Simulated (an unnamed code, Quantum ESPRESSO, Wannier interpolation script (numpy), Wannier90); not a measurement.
# Spin Hall response of Cs

How well does Cs turn a charge current into a spin current?

Program: the unnamed code. Level of theory: PBE, plane waves, spinors with spin–orbit coupling; Wannier interpolation. Results are calculated unless marked as measured.

### Step 1. The starting structure

Symmetry: Fm-3m, No. 225, cubic system. The conventional cell has a = 7.897 Å, b = 7.897 Å, c = 7.897 Å, α = 90.00°, β = 90.00°, γ = 90.00°.

The cell is taken from the Materials Project. This is not the structure that the element takes at ambient conditions.

### Step 2. Self-consistent run

A spin Hall current needs spin–orbit coupling here, so the states are spinors from the start. The run fixes the density and the energy scale for the windows of the Wannier step. A path through the zone is solved too, as a test for the model.

Contents of input.yaml:

```yaml
crystal:
  lattice:
    - [0.0, 3.94833574, 3.94833574]
    - [3.94833574, 0.0, 3.94833574]
    - [3.94833574, 3.94833574, 0.0]
  atoms:
    - { symbol: Cs, position: [0.0, 0.0, 0.0] }
kpoints:
  mp_grid: { grid: [5, 5, 5] }
  band_path:
    path:
      - [0.0, 0.0, 0.0]
      - [0.5, 0.0, 0.5]
      - [0.625, 0.25, 0.625]
      - [0.375, 0.375, 0.75]
      - [0.0, 0.0, 0.0]
      - [0.5, 0.5, 0.5]
    npoints: 15
scf:
  occupations: { method: fermi_dirac, width: 0.05 }
  n_extra_bands: 9
  max_iter: 120
hamiltonian:
  xc: pbe
magnetization:
  noncollinear: true
  spin_orbit: true
output:
  write_bands: true
  eigenvalues: true
checkpoint:
  write: ck
```

Run with:

```console
$ dft run input.yaml --threads 2 --pin off --max-ram 6144MiB --backend cpu --events-out ev --progress --plain --runs-dir out
```

Numbers of over 12 decimals in the logs are rounded to 6 here.

What it wrote:

```text
scf.n_extra_bands = 9 over 9 filled bands (N_el = 9.0): the run solves 18 bands
Engine: dft, aarch64-unknown-linux-gnu
Pseudopotentials: kind: paw_fr
Pseudopotential: Cs, paw_fr, valence charge 9, recommended cutoff 420 eV (normal), Cs.paw#standard-fr
Functional definition: PBE
  parameter kappa = 0.804
  parameter beta = 0.066725
  exchange = pbe_x(kappa = kappa, mu = beta*pi^2/3)
  correlation = pbe_c(beta = beta)
non-collinear run that drives no moment, with spin-orbit: no starting moment large enough to seed its density (crystal.atoms[].spin), no starting occupations that ask for one, no magnetisation constraint and no magnetic field, so the semilocal B_xc is pinned to zero
Crystal: 1 atoms, lattice volume = 123.104 Å³
Basis set: ecut = 420 eV, 2421 PW (Γ)
Bands: 18, of which v1, the nominal top of the filled ones, is band 9 counted from 1 (8 counted from 0)
Symmetry: 48 space group operations + 48 with time reversal
Magnetic group: BNS 225.117 (UNI 1619), of the structure as read, at distance tolerance 5.0e-5 Å
k-points: 10 of 125
Projection manifold: j_resolved (fully-relativistic pseudo-atomic orbitals)
Non-local potential: Cs, projectors of the file, l = 0: 3, l = 1: 4, l = 2: 4, l = 3: 4
PAW form: soft (Blöchl's): semilocal exchange-correlation on the pseudo side does not see the compensation charge
PAW one-centre angular grid: Cs, 194 points (default); XC on 64 Gauss nodes
Initial density: superposition of atomic densities (chi_scale 0.1, normalization cell)
Initial wavefunctions: pseudopotential atomic-orbital guess
Functional: x = pbe(κ = 0.804, μ = 0.219515), c = pbe(β = 0.066725)
SCF iter   1: F=—  HF=-5675.045773 eV  |F-HF|=—  |Δ(HF+E_count)|=         —  Δρ=2.11e-3  dr2=2.02e-2  dr2_m=0.00e0 (ungated)  ethr=3.10e-3  |M|=0.00e0 ∫|m|=0.00e0 μB  |m|>n=0.0e0 m-floor=0.0e0 τ_xc=0.0e0  β_m=0.30  ⟨swp⟩=8.4  Hψ=619  notcnv=0
preconditioner: auto → none  [insulator: Δε(μ)=0.260 eV  Ē_g=2.616 eV  σ=0.050 eV  W_gap=0.55  n_scr=14 (ndim 8)  ℏωp=3.3 eV  f_vac=0.000  D(μ)=0.53/eV (n_scr^D=0)  ε∞_Penn≈2.6]
SCF iter   2: F=—  HF=-5675.041910 eV  |F-HF|=—  |Δ(HF+E_count)|=   3.86e-3  Δρ=1.12e-3  dr2=6.69e-3  dr2_m=0.00e0 (ungated)  ethr=2.24e-4  |M|=0.00e0 ∫|m|=0.00e0 μB  |m|>n=0.0e0 m-floor=0.0e0 τ_xc=0.0e0  β_m=0.49  ⟨swp⟩=2.4  Hψ=171  notcnv=0  defer=20
SCF iter   3: F=—  HF=-5675.041397 eV  |F-HF|=—  |Δ(HF+E_count)|=   5.13e-4  Δρ=3.71e-4  dr2=2.65e-4  dr2_m=0.00e0 (ungated)  ethr=7.43e-5  |M|=0.00e0 ∫|m|=0.00e0 μB  |m|>n=0.0e0 m-floor=0.0e0 τ_xc=0.0e0  β_m=0.74  ⟨swp⟩=2.0  Hψ=150  notcnv=0  defer=20
SCF iter   4: F=—  HF=-5675.041536 eV  |F-HF|=—  |Δ(HF+E_count)|=   1.39e-4  Δρ=5.06e-5  dr2=3.20e-6  dr2_m=0.00e0 (ungated)  ethr=2.95e-6  |M|=0.00e0 ∫|m|=0.00e0 μB  |m|>n=0.0e0 m-floor=0.0e0 τ_xc=0.0e0  β_m=0.71  ⟨swp⟩=2.3  Hψ=129  notcnv=0  defer=20
SCF iter   5: F=—  HF=-5675.041562 eV  |F-HF|=—  |Δ(HF+E_count)|=   2.59e-5  Δρ=9.28e-6  dr2=1.03e-7  dr2_m=0.00e0 (ungated)  ethr=3.56e-8  |M|=0.00e0 ∫|m|=0.00e0 μB  |m|>n=0.0e0 m-floor=0.0e0 τ_xc=0.0e0  β_m=0.86  ⟨swp⟩=2.0  Hψ=120  notcnv=0  defer=20
SCF iter   6: F=-5675.041562 eV  HF=-5675.041562 eV  |F-HF|=5.65e-10  |Δ(HF+E_count)|=   1.31e-7  Δρ=8.12e-7  dr2=7.60e-10  dr2_m=0.00e0 (ungated)  ethr=1.11e-9  |M|=0.00e0 ∫|m|=0.00e0 μB  |m|>n=0.0e0 m-floor=0.0e0 τ_xc=0.0e0  ⟨swp⟩=7.6  Hψ=404  notcnv=0
SCF 1 converged in 6 iterations: F = -5675.041562 eV  dr2 = 7.60e-10
  greatest PAW one-centre occupation: 0.930 electrons in one spin orbital (limit 2), on the Cs atom at site 0 (counted from 0), in its partial waves of l = 0
NSCF: frozen V_eff on 76 k-points
SCF converged after 6 iterations
Magnetization: |M| = 0.0000 μB,  M = (+0.0000, +0.0000, +0.0000) μB
Absolute magnetization: 0.0000 μB (∫|m|)
  site 0: m = (+0.0000, +0.0000, +0.0000) μB, |m| = 0.0000 μB  (R = 2.30 Å)
Free energy (F): -5675.041562 eV
Harris-Foulkes:  -5675.041562 eV  (|F-HF|=5.65e-10)
Internal energy: -5675.037288 eV  (E = F + TS)
E sigma→0 (E₀):  -5675.039425 eV
Entropy (-TS):   -0.004275 eV (-4.275 meV/atom)
Fermi energy:    1.983426 eV
--- Per-component energies (eV) ---
  E_band       = -95.205463
  E_kinetic    = 140.744576
  E_local      = -406.666890  (includes V_loc(G=0)·N_el)
  E_nonlocal   = 30.122935
  E_hartree    = 143.011753
  E_xc         = -172.745395
  E_vxc        = -124.358607  (∫ρ·V_xc dr)
  E_paw        = -5070.902648  (= ΣΔE_a)
  E_vpaw       = -21.071055  (= ΣTr[D̂ρ^β])
  E_aug_tail   = -0.000001  (compensation charges beyond the density's cutoff)
  E_ewald      = -338.601617
  E_smearing   = -0.004275  (= −TS)
  E_closure    = 0.000000  (closes the sum)
  Σ components = -5675.041562   (vs F -5675.041562, Δ=0.00e0)
--- Band table (eV; the first three rows and the last of 10) ---
  k-point 0: bands = [... 5 lower, -8.1956, -8.1956, -8.1956, 0.3367, 0.3367, 4.3411, 4.3411, 4.3411, ... 5 higher]
  k-point 1: bands = [... 5 lower, -8.2266, -8.2015, -8.2015, 0.7147, 0.7147, 3.7624, 3.7624, 4.4301, ... 5 higher]
  k-point 2: bands = [... 5 lower, -8.2747, -8.2109, -8.2109, 1.6282, 1.6282, 2.9118, 2.9118, 4.2428, ... 5 higher]
  k-point 9: bands = [... 5 lower, -8.2767, -8.2444, -8.2444, 2.3674, 2.3674, 3.1215, 3.1215, 3.1811, ... 5 higher]
```

Wall time 8.3 s (2 threads of Arm Neoverse V1, shared host); peak memory 0.49 GiB; 16 s of CPU time.

Reading the cycles: dr2 is the Hartree energy of the density residual (eV), the measure of convergence; HF is the Harris–Foulkes estimate of the energy, which meets the free energy F at convergence.

This step gave:

```yaml
fermi_energy: 1.983 eV
```

The run, held to time reversal, converged; its Fermi energy lies at 1.98 eV on this program's zero.

### Step 3. The Wannier set

Hall sums need up to millions of k-points, far too many to solve directly. Wannier functions carry the Hamiltonian from a coarse mesh to any point. States in the frozen window are kept exactly on the mesh, and the wide outer window gives the s and p orbitals states to project on.

Trial orbitals: Cs 6s and Cs 6p (8 spinor functions). The windows are counted from the Fermi energy of the run before: outer to 23.0 eV above it, frozen to 1.9 eV.

input.yaml, the sections that differ from step 2:

```yaml
kpoints:
  mp_grid: { grid: [5, 5, 5] }
checkpoint:
  read: ck
output:
  wannier:
    kmesh: [3, 3, 3]
    projections: [{ species: Cs, l: s, shell: 6 }, { species: Cs, l: p, shell: 6 }]
    seedname: w
    disentanglement: { window: [0.19, 24.98], frozen_window: [0.19, 3.89] }
# crystal, scf, hamiltonian, magnetization: as in step 2
```

What it wrote:

```text
Cs: the file doesn't list 6p, so it is added from the neutral free atom; the dataset's partial waves leave at most 4.1e-4 of an orbital's norm unspanned inside its sphere
[...]
Crystal: 1 atoms, lattice volume = 123.104 Å³
Basis set: ecut = 420 eV, 2421 PW (Γ)
Bands: 18, of which v1, the nominal top of the filled ones, is band 9 counted from 1 (8 counted from 0)
Symmetry: 48 space group operations + 48 with time reversal
[...]
k-points: 10 of 125
Projection manifold: j_resolved (fully-relativistic pseudo-atomic orbitals)
[...]
Stability of the state it starts from, as read at its close in the noncollinear treatment: not read negative (Ritz values of 1 − χ₀K, real part plus size of imaginary part, from 0.92 to 1.4, by its mixing steps under the symmetry group of the SCF that read it)
[...]
iter 1 solved again at ethr=6.46e-8 eV; its pass at ethr=3.10e-3 eV (dr2=5.81e-6 eV) is discarded
SCF iter   1: F=—  HF=-5675.041562 eV  |F-HF|=—  |Δ(HF+E_count)|=         —  Δρ=7.48e-7  dr2=7.18e-10  dr2_m=0.00e0 (ungated)  ethr=6.46e-8  |M|=0.00e0 ∫|m|=0.00e0 μB  |m|>n=0.0e0 m-floor=0.0e0 τ_xc=0.0e0  β_m=0.30  ⟨swp⟩=3.9  Hψ=914  notcnv=0
eigensolver tolerance schedule: the retry pair's looser diagonalisation over-reported the residual by 8093.52 of it (diagonalisation noise at 0.20 of the residual, at the tolerance the schedule requests for it); recorded, not acted on — ethr = c·dr2/N_el stays at c = 1.0e-1
[...]
SCF iter   2: F=-5675.041562 eV  HF=-5675.041562 eV  |F-HF|=3.55e-10  |Δ(HF+E_count)|=   4.57e-9  Δρ=5.88e-7  dr2=3.93e-10  dr2_m=0.00e0 (ungated)  ethr=7.98e-12  |M|=0.00e0 ∫|m|=0.00e0 μB  |m|>n=0.0e0 m-floor=0.0e0 τ_xc=0.0e0  ⟨swp⟩=7.3  Hψ=387  notcnv=0
SCF 1 converged in 2 iterations: F = -5675.041562 eV  dr2 = 3.93e-10
[...]
NSCF: frozen V_eff on 6 k-points
the Wannier pass solved 6 of the 27 points of its mesh, and has the states at the others by symmetry: states obtained by the crystal's operations at points that were solved too leave a residual of 9.80e-14 eV (read by the count's bands and the next), within 4.76e-6 eV
[...]
SCF converged after 2 iterations
Magnetization: |M| = 0.0000 μB,  M = (+0.0000, +0.0000, +0.0000) μB
Absolute magnetization: 0.0000 μB (∫|m|)
  site 0: m = (+0.0000, +0.0000, +0.0000) μB, |m| = 0.0000 μB  (R = 2.30 Å)
Free energy (F): -5675.041562 eV
[...]
Internal energy: -5675.037288 eV  (E = F + TS)
E sigma→0 (E₀):  -5675.039425 eV
Entropy (-TS):   -0.004275 eV (-4.275 meV/atom)
Fermi energy:    1.983427 eV
[...]
--- Band table (eV; the first three rows and the last of 10) ---
  k-point 0: bands = [... 5 lower, -8.1956, -8.1956, -8.1956, 0.3367, 0.3367, 4.3411, 4.3411, 4.3411, ... 5 higher]
  k-point 1: bands = [... 5 lower, -8.2266, -8.2015, -8.2015, 0.7147, 0.7147, 3.7624, 3.7624, 4.4301, ... 5 higher]
  k-point 2: bands = [... 5 lower, -8.2747, -8.2109, -8.2109, 1.6282, 1.6282, 2.9118, 2.9118, 4.2428, ... 5 higher]
  k-point 9: bands = [... 5 lower, -8.2767, -8.2444, -8.2444, 2.3674, 2.3674, 3.1215, 3.1215, 3.1811, ... 5 higher]
```

Elapsed: 28 s, on 2 threads; peak memory 0.65 GiB.

The run wrote the overlaps, projections and energies for the next step.

### Step 4. Berry-phase sums

Now the model is summed over the zone. Several meshes show the convergence; the finer ones use the symmetry of the state to skip equivalent points.

A script picks the subspace from the projections, lowers the spread by a short descent, and takes spin and orbital operators from the orthonormalised projections. Pairs of states closer than 0.02 eV are damped in the spin and orbital sums (the key broadening serves the optics alone). Meshes are rounded to multiples of the Wannier mesh, and the results are averaged over the point group, which imposes its zeros and equalities. The tops of the windows are set anew from the energies on the Wannier mesh. 

Contents of berry.in:

```
seed = w
model = projections
fermi_energy = 1.98343
temperature = 100
threads = 2
electrons = 1
meshes = 21 21 21  45 45 45  69 69 69
reduce_mesh = true
outer_window = 0.19 24.91
frozen_window = 0.19 4.26
subspace_iterations = 15
spread_steps = 150
start = atomic
broadening = 0.05
bands_file = bands.tsv
path = 0 0 0  0.5 0 0.5  0.625 0.25 0.625  0.375 0.375 0.75  0 0 0  0.5 0.5 0.5
check_window = 1.5
```

Run with:

```console
$ python berry.py berry.in
```

What it wrote:

```text
Wannier interpolation of Berry-phase quantities

 bands 102, functions 8, k-points 27 (3 3 3), neighbours 8
 states in the outer window: 84 to 92; frozen: 2 to 6
 subspace: Omega_I = 33.7236 A^2 after 15 iterations; least singular value of the projections 3.62e-08; spread descent 150 steps; share on the trial orbitals 0.6304
 total spread 113.9017 A^2
   n      centre (A)                     spread (A^2)
   1    0.0599    0.0015   -0.0420    10.9843
   2    0.0187   -0.0480   -0.0887    10.9539
   3   -0.1280   -0.5400   -0.0721    15.3393
   4    0.2964    0.4164    0.4727    14.9466
   5   -0.4233    0.2750   -0.2068    15.3206
   6    0.0775   -0.4456    0.0767    15.3202
[...]
sums are averaged over 96 operations of the point group (48 with time reversal)
 Fermi level of the model for 1 electrons at 100 K: 1.5654 eV (-418 meV from the typed one)

 bands on the path within 1.5 eV of the Fermi level: miss against the run's own, r.m.s. 259.8 meV, largest 1129 meV (468 levels)
 model ready after 2 s

 anomalous Hall conductivity at the Fermi level (S/cm)
   mesh            T = 0: yz          zx          xy    |  T: yz          zx          xy       seconds   points summed
   21   21   21          0.0         0.0         0.0  |         0.0         0.0         0.0       0.8      9261
   45   45   45          0.0         0.0         0.0  |         0.0         0.0         0.0       0.4      3240
   69   69   69          0.0         0.0         0.0  |         0.0         0.0         0.0       0.8      9828
 mesh 21 21 21: spin Hall z:xy x:yz y:zx      41.3      41.3      41.3; orbital     -58.8     -58.8     -58.8; Nernst   0.000   0.000   0.000
 mesh 45 45 45: spin Hall z:xy x:yz y:zx      26.3      26.3      26.3; orbital     -57.2     -57.2     -57.2; Nernst   0.000   0.000   0.000
 mesh 69 69 69: spin Hall z:xy x:yz y:zx      43.2      43.2      43.2; orbital     -53.7     -53.7     -53.7; Nernst   0.000   0.000   0.000
 largest part removed by the averaging on the shifted mesh 21 21 21 (noise of model and mesh): ahc 30, shc 142, ohc 67

 at the Fermi level, T = 100 K: states below 1.002, density of states 2.468 /eV a cell
[...]
plasma energies xx yy zz (eV):    3.059    3.059    3.059
[...]
spin Hall conductivity ((hbar/e) S/cm); rows current, columns field
   x         0.0        0.0        0.0
             0.0        0.0       43.2
             0.0      -43.2        0.0
   y         0.0        0.0      -43.2
             0.0        0.0        0.0
            43.2        0.0        0.0
   z         0.0       43.2        0.0
           -43.2        0.0        0.0
             0.0        0.0        0.0
 orbital (atom-centred) Hall conductivity ((hbar/e) S/cm); rows current, columns field
   x         0.0        0.0        0.0
             0.0        0.0      -53.7
             0.0       53.7        0.0
   y         0.0        0.0       53.7
             0.0        0.0        0.0
           -53.7        0.0        0.0
   z         0.0      -53.7        0.0
            53.7        0.0        0.0
             0.0        0.0        0.0
[...]
done after 4 s
```

The job ended after 4.4 s (2 threads; peak memory 0.23 GiB).

The model misses the run's bands near the Fermi energy by more than 50 meV r.m.s. or 400 meV, so its sums are not taken as properties.

Numbers from this step:

| Item | Value |
| --- | --- |
| least singular value of the projections | 3.62e-8 |
| miss along the path near the Fermi energy, r.m.s. | 0.2598 eV |
| miss along the path near the Fermi energy, largest | 1.129 eV |

(Part 1 of 2 ends here.)

[Logs and program files are shortened in this print: banners, set-up blocks, solver, clock and traceback lines can be left out without a mark of their own.]

[Logs are printed without paths, hosts, clocks, repeated set-up lines and the standing remarks that a program may print on its own settings, such as how far it seeks lower states.]

[Hosts, paths, dates, database ids (printed as entryN), source tags and the programs' standing remarks are cut or masked in the printed files.]

[Where a cell is said to come from a database of computed structures, the database is the Materials Project.]

[Lattice constants of own cells that a recipe calls measured were typed without a cited source.]

[This study's Quantum ESPRESSO runs used version 7.5.]
